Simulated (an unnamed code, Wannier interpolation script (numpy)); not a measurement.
# GaSb: cost and accuracy of the Hall conductivities

Aim: repeat the whole chain for GaSb with tighter settings, and see what each step buys.

Calculated with the unnamed code; PBE, plane waves, spinors with spin–orbit coupling; Wannier interpolation.

The database entry behind the starting cell differs from later determinations by our own check (about 0.4 % long), so it need not match the best structure at ambient conditions.

## Step 1: Starting point

It takes space group F-43m (No. 216, cubic). The conventional cell has a = 6.118 Å, b = 6.118 Å, c = 6.118 Å, α = 90.00°, β = 90.00°, γ = 90.00°. Nearest to Ga lie 4 Sb at 2.65 Å. Nearest to Sb lie 4 Ga at 2.65 Å. Farther neighbours are not listed.

The cell is taken from the Crystallography Open Database. 

## Step 2: The state with spin–orbit coupling, the unnamed code

A spin Hall current needs spin–orbit coupling here, so the states are spinors from the start. The run fixes the density and the energy scale for the windows of the Wannier step. A path through the zone is solved too, as a test for the model.

input.yaml

```yaml
crystal:
  lattice:
    - [0.0, 3.059, 3.059]
    - [3.059, 0.0, 3.059]
    - [3.059, 3.059, 0.0]
  atoms:
    - { symbol: Ga, position: [0.0, 0.0, 0.0] }
    - { symbol: Sb, position: [0.25, 0.25, 0.25] }
kpoints:
  mp_grid: { grid: [5, 5, 5] }
  band_path:
    path:
      - [0.0, 0.0, 0.0]
      - [-0.5, -0.5, 0.0]
      - [-0.375, -0.375, 0.25]
      - [-0.375, 0.0, 0.375]
      - [0.0, 0.0, 0.0]
      - [0.0, 0.0, 0.5]
    npoints: 15
scf:
  occupations: { method: fermi_dirac, width: 0.05 }
  n_extra_bands: 10
  max_iter: 120
hamiltonian:
  xc: pbe
magnetization:
  noncollinear: true
  spin_orbit: true
output:
  write_bands: true
  eigenvalues: true
checkpoint:
  write: ck
```

The run is started by

```sh
$ dft run input.yaml --threads 4 --pin off --max-ram 9216MiB --backend cpu --events-out ev --progress --plain --runs-dir out
```

Numbers of over 12 decimals in the logs are rounded to 6 here.

The log of the run:

```text
scf.n_extra_bands = 10 over 28 filled bands (N_el = 28.0): the run solves 38 bands
Engine: dft, x86_64-unknown-linux-gnu
Pseudopotentials: kind: paw_fr
Pseudopotential: Ga, paw_fr, valence charge 13, recommended cutoff 420 eV (normal), Ga.paw#standard-fr
Pseudopotential: Sb, paw_fr, valence charge 15, recommended cutoff 420 eV (normal), Sb.paw#standard-fr
Functional definition: PBE
[...]
k-point 0: bands = [... 24 lower, 7.7637, 7.7637, 7.9499, 7.9499, 7.9499, 7.9499, 10.3607, 10.3607, ... 6 higher]
  k-point 1: bands = [... 24 lower, 6.9682, 6.9682, 7.4020, 7.4023, 8.6718, 8.6718, 11.1032, 11.1032, ... 6 higher]
  k-point 2: bands = [... 24 lower, 6.4273, 6.4273, 6.8391, 6.8391, 8.2026, 8.2026, 11.4333, 11.4333, ... 6 higher]
  k-point 9: bands = [... 24 lower, 4.2001, 4.4406, 5.1181, 5.2597, 10.6102, 10.9115, 11.2554, 11.3022, ... 6 higher]
[key lines of the parts left out:]
SCF converged after 7 iterations
Magnetization: |M| = 0.0000 μB,  M = (+0.0000, +0.0000, +0.0000) μB
Free energy (F): -10270.243581 eV
Fermi energy:    7.947564 eV
```

Elapsed: 4.7 s, on 4 threads of AMD EPYC 9R14 (Zen 4), shared host; peak memory 0.6 GiB.

This step gave:

```yaml
fermi_energy: 7.948 eV
```

The run, held to time reversal, converged; its Fermi energy lies at 7.95 eV on this program's zero.

## Step 3: Overlaps and projections

Hall sums need up to millions of k-points, far too many to solve directly. Wannier functions carry the Hamiltonian from a coarse mesh to any point. States in the frozen window are kept exactly on the mesh, and the wide outer window gives the s and p orbitals states to project on.

Trial orbitals: Ga 4s, Ga 4p, Sb 5s and Sb 5p (16 spinor functions). The windows are counted from the Fermi energy of the run before: outer to 13.6 eV above it, frozen to 2.0 eV.

input.yaml, the sections that differ from step 2:

```yaml
kpoints:
  mp_grid: { grid: [5, 5, 5] }
checkpoint:
  read: ck
output:
  wannier:
    kmesh: [3, 3, 3]
    projections:
      - { species: Ga, l: s, shell: 4 }
      - { species: Ga, l: p, shell: 4 }
      - { species: Sb, l: s, shell: 5 }
      - { species: Sb, l: p, shell: 5 }
    seedname: w
    disentanglement:
      window: [-3.89, 21.53]
      frozen_window: [-3.89, 9.95]
      conv_tol: 1.0e-07
      mix: 1.0
    minimise: true
    conv_tol: 1.0e-05
    max_iter: 1500
    write_tb: true
# crystal, scf, hamiltonian, magnetization: as in step 2
```

The log of the run:

```text
[...]
Crystal: 2 atoms, lattice volume = 57.249 Å³
Basis set: ecut = 420 eV, 1139 PW (Γ)
Bands: 38, of which v1, the nominal top of the filled ones, is band 28 counted from 1 (27 counted from 0)
Symmetry: 24 space group operations + 24 with time reversal
[...]
k-points: 10 of 125 (time reversal used)
Projection manifold: j_resolved (fully-relativistic pseudo-atomic orbitals)
[...]
Wannier search: line search 1 of at most 1500: gauge-dependent spread (as the search counts it) 12.7860322 Å², largest recent change 2.3e0 Å² and fall left 1.1e-2 Å² against conv_tol 1.0e-5 Å², 0 stops escaped
WARN: <dir> by an estimate from the overlaps, the levels of the selected subspace lie 0.057 eV from the frozen bands on average, midway between mesh points. Up to 0.02 eV counts as a good interpolation. More projections, another frozen window or a finer output.wannier.kmesh can bring them closer
[key lines of the parts left out:]
SCF converged after 3 iterations
Magnetization: |M| = 0.0000 μB,  M = (+0.0000, +0.0000, +0.0000) μB
Free energy (F): -10270.243581 eV
Fermi energy:    7.947564 eV
```

Elapsed: 4.3 s, on 4 threads; peak memory 0.61 GiB.

This step gave:

```yaml
gauge_invariant_spread: 23.45 Å²
total_spread: 28.13 Å²
line_searches_of_the_spread: 21
subspace_iterations: 14
mean_miss_of_frozen_states_between_mesh_points: 0.05657 eV
```

## Step 4: Sums over the zone

Now the model is summed over the zone. Several meshes show the convergence; the finer ones use the symmetry of the state to skip equivalent points.

A script picks the subspace from the projections, lowers the spread by a short descent, and takes spin and orbital operators from the orthonormalised projections. Pairs of states closer than 0.02 eV are damped in the spin and orbital sums (the key broadening serves the optics alone). Meshes are rounded to multiples of the Wannier mesh, and the results are averaged over the point group, which imposes its zeros and equalities. The tops of the windows are set anew from the energies on the Wannier mesh. 

berry.in

```
seed = w
model = projections
fermi_energy = 7.94756
temperature = 100
threads = 4
electrons = 8
meshes = 27 27 27  60 60 60  90 90 90
reduce_mesh = true
outer_window = -3.89 20.02
frozen_window = -3.89 9.95
subspace_iterations = 15
spread_steps = 150
start = atomic
broadening = 0.1
plane = -0.5 -0.5 -0.0  1 0 0  0 1 0
plane_points = 61
node_window = 0.2
node_mesh = 14
bands_file = bands.tsv
path = 0 0 0  -0.5 -0.5 0  -0.375 -0.375 0.25  -0.375 0 0.375  0 0 0  -0 -0 0.5
check_window = 1.5
```

The run is started by

```sh
$ python berry.py berry.in
```

The log of the run:

```text
Wannier interpolation of Berry-phase quantities

 bands 50, functions 16, k-points 27 (3 3 3), neighbours 8
 states in the outer window: 22 to 28; frozen: 10 to 12
 subspace: Omega_I = 23.4744 A^2 after 14 iterations; least singular value of the projections 3.66e-01; spread descent 13 steps; share on the trial orbitals 0.9760
 total spread 36.2676 A^2
   n      centre (A)                     spread (A^2)
   1    0.0000    0.0000    0.0000     1.6390
   2    0.0000    0.0000    0.0000     1.6390
   3    0.0000    0.0000    0.0000     2.5917
   4    0.0000    0.0000    0.0000     2.5917
   5    0.0000    0.0000    0.0000     2.5917
   6    0.0000    0.0000    0.0000     2.5917
[...]
sums are averaged over 48 operations of the point group (24 with time reversal)
 Fermi level of the model for 8 electrons at 100 K: 7.9662 eV (+19 meV from the typed one)

 bands on the path within 1.5 eV of the Fermi level: miss against the run's own, r.m.s. 144.6 meV, largest 489 meV (522 levels)
 model ready after 1 s

 anomalous Hall conductivity at the Fermi level (S/cm)
   mesh            T = 0: yz          zx          xy    |  T: yz          zx          xy       seconds   points summed
   27   27   27          0.0         0.0         0.0  |         0.0         0.0         0.0       1.8     19683
   60   60   60          0.0         0.0         0.0  |         0.0         0.0         0.0       0.7      6912
   90   90   90          0.0         0.0         0.0  |         0.0         0.0         0.0       1.9     20304
 mesh 27 27 27: spin Hall z:xy x:yz y:zx       2.5       2.5       2.5; orbital   -1154.8   -1154.8   -1154.8; Nernst   0.000   0.000   0.000
 mesh 60 60 60: spin Hall z:xy x:yz y:zx       3.0       3.0       3.0; orbital   -1153.3   -1153.3   -1153.3; Nernst   0.000   0.000   0.000
 mesh 90 90 90: spin Hall z:xy x:yz y:zx       1.4       1.4       1.4; orbital   -1157.4   -1157.4   -1157.4; Nernst   0.000   0.000   0.000
 largest part removed by the averaging on the shifted mesh 27 27 27 (noise of model and mesh): ahc 2, shc 11, ohc 13

 at the Fermi level, T = 100 K: states below 8.000, density of states 0.001 /eV a cell
[...]
plasma energies xx yy zz (eV):    0.041    0.041    0.041
[...]
spin Hall conductivity ((hbar/e) S/cm); rows current, columns field
   x         0.0        0.0        0.0
             0.0        0.0        1.4
             0.0       -1.4        0.0
   y         0.0        0.0       -1.4
             0.0        0.0        0.0
             1.4        0.0        0.0
   z         0.0        1.4        0.0
            -1.4        0.0        0.0
             0.0        0.0        0.0
 orbital (atom-centred) Hall conductivity ((hbar/e) S/cm); rows current, columns field
   x         0.0        0.0        0.0
             0.0        0.0    -1157.4
             0.0     1157.4        0.0
   y         0.0        0.0     1157.4
             0.0        0.0        0.0
         -1157.4        0.0        0.0
   z         0.0    -1157.4        0.0
          1157.4        0.0        0.0
             0.0        0.0        0.0
[...]
curvature map on 61 x 61 points: largest |Omega| x y z (A^2)       46.5       46.5        0.0

 touching points of neighbouring bands within 0.2 eV: 3 found (0 s; the search isn't exhaustive)
    k (fractional)              lower band  E-EF (eV)  Chern number
   0.0097   0.0097   0.0098        9       0.023 line or unresolved
   0.0000   0.0000   0.0000        7      -0.016 line or unresolved
   0.0000   0.0000   0.0000        8      -0.016 line or unresolved

 done after 6 s
```

It took 6.1 s on 4 threads; peak memory 0.11 GiB; 20 s of CPU time.

The model misses the run's bands near the Fermi energy by more than 50 meV r.m.s. or 400 meV, so its sums are not taken as properties.

Read from the output:

```yaml
least_singular_value_of_the_projections: 0.3658
miss_along_the_path_near_the_fermi_energy_r_m_s: 0.1446 eV
miss_along_the_path_near_the_fermi_energy_largest: 0.4892 eV
```

## Step 5: The state with spin–orbit coupling, the unnamed code

The chain is run anew with the self-consistent mesh, the Wannier mesh and the top of the frozen window raised together, so their effects aren't told apart.

input.yaml, the sections that differ from step 3:

```yaml
kpoints:
  mp_grid: { grid: [6, 6, 6] }
  band_path:
    path:
      - [0.0, 0.0, 0.0]
      - [-0.5, -0.5, 0.0]
      - [-0.375, -0.375, 0.25]
      - [-0.375, 0.0, 0.375]
      - [0.0, 0.0, 0.0]
      - [0.0, 0.0, 0.5]
    npoints: 15
output:
  write_bands: true
  eigenvalues: true
checkpoint:
  write: ck
# crystal, scf, hamiltonian, magnetization: as in step 3
```

The run is started by

```sh
$ dft run input.yaml --threads 4 --pin off --max-ram 9216MiB --backend cpu --events-out ev --progress --plain --runs-dir out
```

The log of the run:

```text
[...]
Crystal: 2 atoms, lattice volume = 57.249 Å³
Basis set: ecut = 420 eV, 1139 PW (Γ)
Bands: 38, of which v1, the nominal top of the filled ones, is band 28 counted from 1 (27 counted from 0)
Symmetry: 24 space group operations + 24 with time reversal
[...]
k-points: 16 of 216 (time reversal used)
Projection manifold: j_resolved (fully-relativistic pseudo-atomic orbitals)
[...]
k-point 0: bands = [... 24 lower, 7.7551, 7.7551, 7.9409, 7.9409, 7.9409, 7.9409, 10.3565, 10.3565, ... 6 higher]
  k-point 1: bands = [... 24 lower, 7.0792, 7.0792, 7.5200, 7.5205, 8.7358, 8.7358, 10.9530, 10.9530, ... 6 higher]
  k-point 2: bands = [... 24 lower, 6.5489, 6.5489, 6.9651, 6.9652, 8.3156, 8.3156, 11.4160, 11.4160, ... 6 higher]
  k-point 15: bands = [... 24 lower, 4.3411, 4.6334, 4.7371, 4.7501, 10.1580, 10.3790, 10.5480, 10.5716, ... 6 higher]
[key lines of the parts left out:]
SCF converged after 7 iterations
Magnetization: |M| = 0.0000 μB,  M = (+0.0000, +0.0000, +0.0000) μB
Free energy (F): -10270.284735 eV
Fermi energy:    7.934739 eV
```

The job ended after 4 s (4 threads; peak memory 0.62 GiB; 15 s of CPU time).

Read from the output:

```
Fermi energy : 7.935 eV
```

The run, held to time reversal, converged; its Fermi energy lies at 7.93 eV on this program's zero.

Against the run before, the free energy moves by -21 meV an atom.

## Step 6: The Wannier set

The Wannier step is made anew for this run.

Trial orbitals: Ga 4s, Ga 4p, Sb 5s and Sb 5p (16 spinor functions). The windows are counted from the Fermi energy of the run before: outer to 13.6 eV above it, frozen to 2.3 eV.

input.yaml, the sections that differ from step 5:

```yaml
kpoints:
  mp_grid: { grid: [6, 6, 6] }
checkpoint:
  read: ck
output:
  wannier:
    kmesh: [4, 4, 4]
    projections:
      - { species: Ga, l: s, shell: 4 }
      - { species: Ga, l: p, shell: 4 }
      - { species: Sb, l: s, shell: 5 }
      - { species: Sb, l: p, shell: 5 }
    seedname: w
    disentanglement: { window: [-3.9, 21.52], frozen_window: [-3.9, 10.22] }
# crystal, scf, hamiltonian, magnetization: as in step 5
```

The log of the run:

```text
[...]
Crystal: 2 atoms, lattice volume = 57.249 Å³
Basis set: ecut = 420 eV, 1139 PW (Γ)
Bands: 38, of which v1, the nominal top of the filled ones, is band 28 counted from 1 (27 counted from 0)
Symmetry: 24 space group operations + 24 with time reversal
[...]
k-points: 16 of 216 (time reversal used)
Projection manifold: j_resolved (fully-relativistic pseudo-atomic orbitals)
[...]
k-point 0: bands = [... 24 lower, 7.7552, 7.7552, 7.9409, 7.9409, 7.9409, 7.9409, 10.3565, 10.3565, ... 6 higher]
  k-point 1: bands = [... 24 lower, 7.0792, 7.0792, 7.5200, 7.5205, 8.7358, 8.7358, 10.9530, 10.9530, ... 6 higher]
  k-point 2: bands = [... 24 lower, 6.5489, 6.5489, 6.9651, 6.9652, 8.3157, 8.3157, 11.4160, 11.4160, ... 6 higher]
  k-point 15: bands = [... 24 lower, 4.3411, 4.6334, 4.7371, 4.7501, 10.1581, 10.3790, 10.5481, 10.5717, ... 6 higher]
[key lines of the parts left out:]
SCF converged after 3 iterations
Magnetization: |M| = 0.0000 μB,  M = (+0.0000, +0.0000, +0.0000) μB
Free energy (F): -10270.284735 eV
Fermi energy:    7.934752 eV
```

It took 6 s on 4 threads; peak memory 0.67 GiB; 20 s of CPU time.

The run wrote the overlaps, projections and energies for the next step.

## Step 7: Sums over the zone

The script again builds its own model from the overlaps and sums it.

berry.in

```
seed = w
model = projections
fermi_energy = 7.93474
temperature = 100
threads = 4
electrons = 8
meshes = 28 28 28  60 60 60  88 88 88
reduce_mesh = true
outer_window = -3.9 20.01
frozen_window = -3.9 10.47
subspace_iterations = 15
spread_steps = 150
start = atomic
broadening = 0.2
plane = -0.5 -0.0 -0.5  1 0 0  0 0 1
plane_points = 61
node_window = 0.2
node_mesh = 14
bands_file = bands.tsv
path = 0 0 0  -0.5 -0.5 0  -0.375 -0.375 0.25  -0.375 0 0.375  0 0 0  -0 -0 0.5
check_window = 1.5
```

The run is started by

```sh
$ python berry.py berry.in
```

The log of the run:

```text
Wannier interpolation of Berry-phase quantities

 bands 50, functions 16, k-points 64 (4 4 4), neighbours 8
 states in the outer window: 24 to 28; frozen: 8 to 12
 subspace: Omega_I = 25.7592 A^2 after 15 iterations; least singular value of the projections 3.41e-01; spread descent 15 steps; share on the trial orbitals 0.9787
 total spread 38.6317 A^2
   n      centre (A)                     spread (A^2)
   1    0.0000    0.0000    0.0000     1.7154
   2    0.0000    0.0000    0.0000     1.7154
   3    0.0000    0.0000    0.0000     2.7656
   4    0.0000    0.0000    0.0000     2.7656
   5    0.0000    0.0000    0.0000     2.7656
   6    0.0000    0.0000    0.0000     2.7656
[...]
sums are averaged over 48 operations of the point group (24 with time reversal)
 Fermi level of the model for 8 electrons at 100 K: 7.9610 eV (+26 meV from the typed one)

 bands on the path within 1.5 eV of the Fermi level: miss against the run's own, r.m.s. 52.6 meV, largest 219 meV (520 levels)
 model ready after 1 s

 anomalous Hall conductivity at the Fermi level (S/cm)
   mesh            T = 0: yz          zx          xy    |  T: yz          zx          xy       seconds   points summed
   28   28   28          0.0         0.0         0.0  |         0.0         0.0         0.0       1.9     21952
   60   60   60          0.0         0.0         0.0  |         0.0         0.0         0.0       0.8      7680
   88   88   88          0.0         0.0         0.0  |         0.0         0.0         0.0       1.9     20992
 mesh 28 28 28: spin Hall z:xy x:yz y:zx       2.7       2.7       2.7; orbital   -1068.6   -1068.6   -1068.6; Nernst   0.000   0.000   0.000
 mesh 60 60 60: spin Hall z:xy x:yz y:zx       3.3       3.3       3.3; orbital   -1066.8   -1066.8   -1066.8; Nernst   0.000   0.000   0.000
 mesh 88 88 88: spin Hall z:xy x:yz y:zx       1.3       1.3       1.3; orbital   -1071.4   -1071.4   -1071.4; Nernst   0.000   0.000   0.000
 largest part removed by the averaging on the shifted mesh 28 28 28 (noise of model and mesh): ahc 1, shc 9, ohc 10

 at the Fermi level, T = 100 K: states below 8.000, density of states 0.001 /eV a cell
[...]
plasma energies xx yy zz (eV):    0.028    0.028    0.028
[...]
spin Hall conductivity ((hbar/e) S/cm); rows current, columns field
   x         0.0        0.0        0.0
             0.0        0.0        1.3
             0.0       -1.3        0.0
   y         0.0        0.0       -1.3
             0.0        0.0        0.0
             1.3        0.0        0.0
   z         0.0        1.3        0.0
            -1.3        0.0        0.0
             0.0        0.0        0.0
 orbital (atom-centred) Hall conductivity ((hbar/e) S/cm); rows current, columns field
   x         0.0        0.0        0.0
             0.0        0.0    -1071.4
             0.0     1071.4        0.0
   y         0.0        0.0     1071.4
             0.0        0.0        0.0
         -1071.4        0.0        0.0
   z         0.0    -1071.4        0.0
          1071.4        0.0        0.0
             0.0        0.0        0.0
[...]
curvature map on 61 x 61 points: largest |Omega| x y z (A^2)       38.9        0.1       38.8

 touching points of neighbouring bands within 0.2 eV: 5 found (0 s; the search isn't exhaustive)
    k (fractional)              lower band  E-EF (eV)  Chern number
   0.0129   0.0129   0.0286        7      -0.034 line or unresolved
  -0.4776   0.0000   0.0000        9       0.168 line or unresolved
   0.0000  -0.4776   0.0000        9       0.168 line or unresolved
   0.0000   0.0000  -0.4776        9       0.168 line or unresolved
   0.0000   0.0000   0.0000        8      -0.020 line or unresolved

 done after 7 s
```

The job ended after 7 s (4 threads; peak memory 0.15 GiB).

The model misses the run's bands near the Fermi energy by more than 50 meV r.m.s. or 400 meV, so its sums are not taken as properties.

Numbers from this step:

* least singular value of the projections: 0.3414
* miss along the path near the Fermi energy, r.m.s.: 0.05256 eV
* miss along the path near the Fermi energy, largest: 0.2190 eV

## Step 8: Self-consistent run, the unnamed code

The chain is run anew with the self-consistent mesh and the Wannier mesh raised together, so their effects aren't told apart.

input.yaml, the sections that differ from step 6:

```yaml
kpoints:
  mp_grid: { grid: [8, 8, 8] }
  band_path:
    path:
      - [0.0, 0.0, 0.0]
      - [-0.5, -0.5, 0.0]
      - [-0.375, -0.375, 0.25]
      - [-0.375, 0.0, 0.375]
      - [0.0, 0.0, 0.0]
      - [0.0, 0.0, 0.5]
    npoints: 15
output:
  write_bands: true
  eigenvalues: true
checkpoint:
  write: ck
# crystal, scf, hamiltonian, magnetization: as in step 6
```

The run is started by

```sh
$ dft run input.yaml --threads 4 --pin off --max-ram 9216MiB --backend cpu --events-out ev --progress --plain --runs-dir out
```

The log of the run:

```text
[...]
Crystal: 2 atoms, lattice volume = 57.249 Å³
Basis set: ecut = 420 eV, 1139 PW (Γ)
Bands: 38, of which v1, the nominal top of the filled ones, is band 28 counted from 1 (27 counted from 0)
Symmetry: 24 space group operations + 24 with time reversal
[...]
k-points: 29 of 512 (time reversal used)
Projection manifold: j_resolved (fully-relativistic pseudo-atomic orbitals)
[...]
k-point 0: bands = [... 24 lower, 7.7497, 7.7497, 7.9349, 7.9349, 7.9349, 7.9349, 10.3538, 10.3538, ... 6 higher]
  k-point 1: bands = [... 24 lower, 7.2199, 7.2199, 7.6689, 7.6695, 8.7551, 8.7551, 10.7582, 10.7582, ... 6 higher]
  k-point 2: bands = [... 24 lower, 6.7819, 6.7819, 7.2078, 7.2081, 8.5247, 8.5247, 11.2720, 11.2720, ... 6 higher]
  k-point 28: bands = [... 24 lower, 4.1651, 4.4922, 4.6008, 4.6173, 11.1734, 11.5602, 12.0349, 12.0808, ... 6 higher]
[key lines of the parts left out:]
SCF converged after 7 iterations
Magnetization: |M| = 0.0000 μB,  M = (+0.0000, +0.0000, +0.0000) μB
Free energy (F): -10270.307930 eV
Fermi energy:    7.930966 eV
```

Wall time 4.8 s (4 threads); peak memory 0.66 GiB; 18 s of CPU time.

Read from the output:

```
Fermi energy : 7.931 eV
```

The run, held to time reversal, converged; its Fermi energy lies at 7.93 eV on this program's zero.

Against the run before, the free energy moves by -12 meV an atom.

[end of part 1 of 2]

[Logs and program files are shortened in this print: banners, set-up blocks, solver, clock and traceback lines can be left out without a mark of their own.]

[Logs are printed without paths, hosts, clocks, repeated set-up lines and the standing remarks that a program may print on its own settings, such as how far it seeks lower states.]

[Hosts, paths, dates, database ids (printed as entryN), source tags and the programs' standing remarks are cut or masked in the printed files.]

[Where a cell is said to come from a database of computed structures, the database is the Materials Project.]

[Lattice constants of own cells that a recipe calls measured were typed without a cited source.]
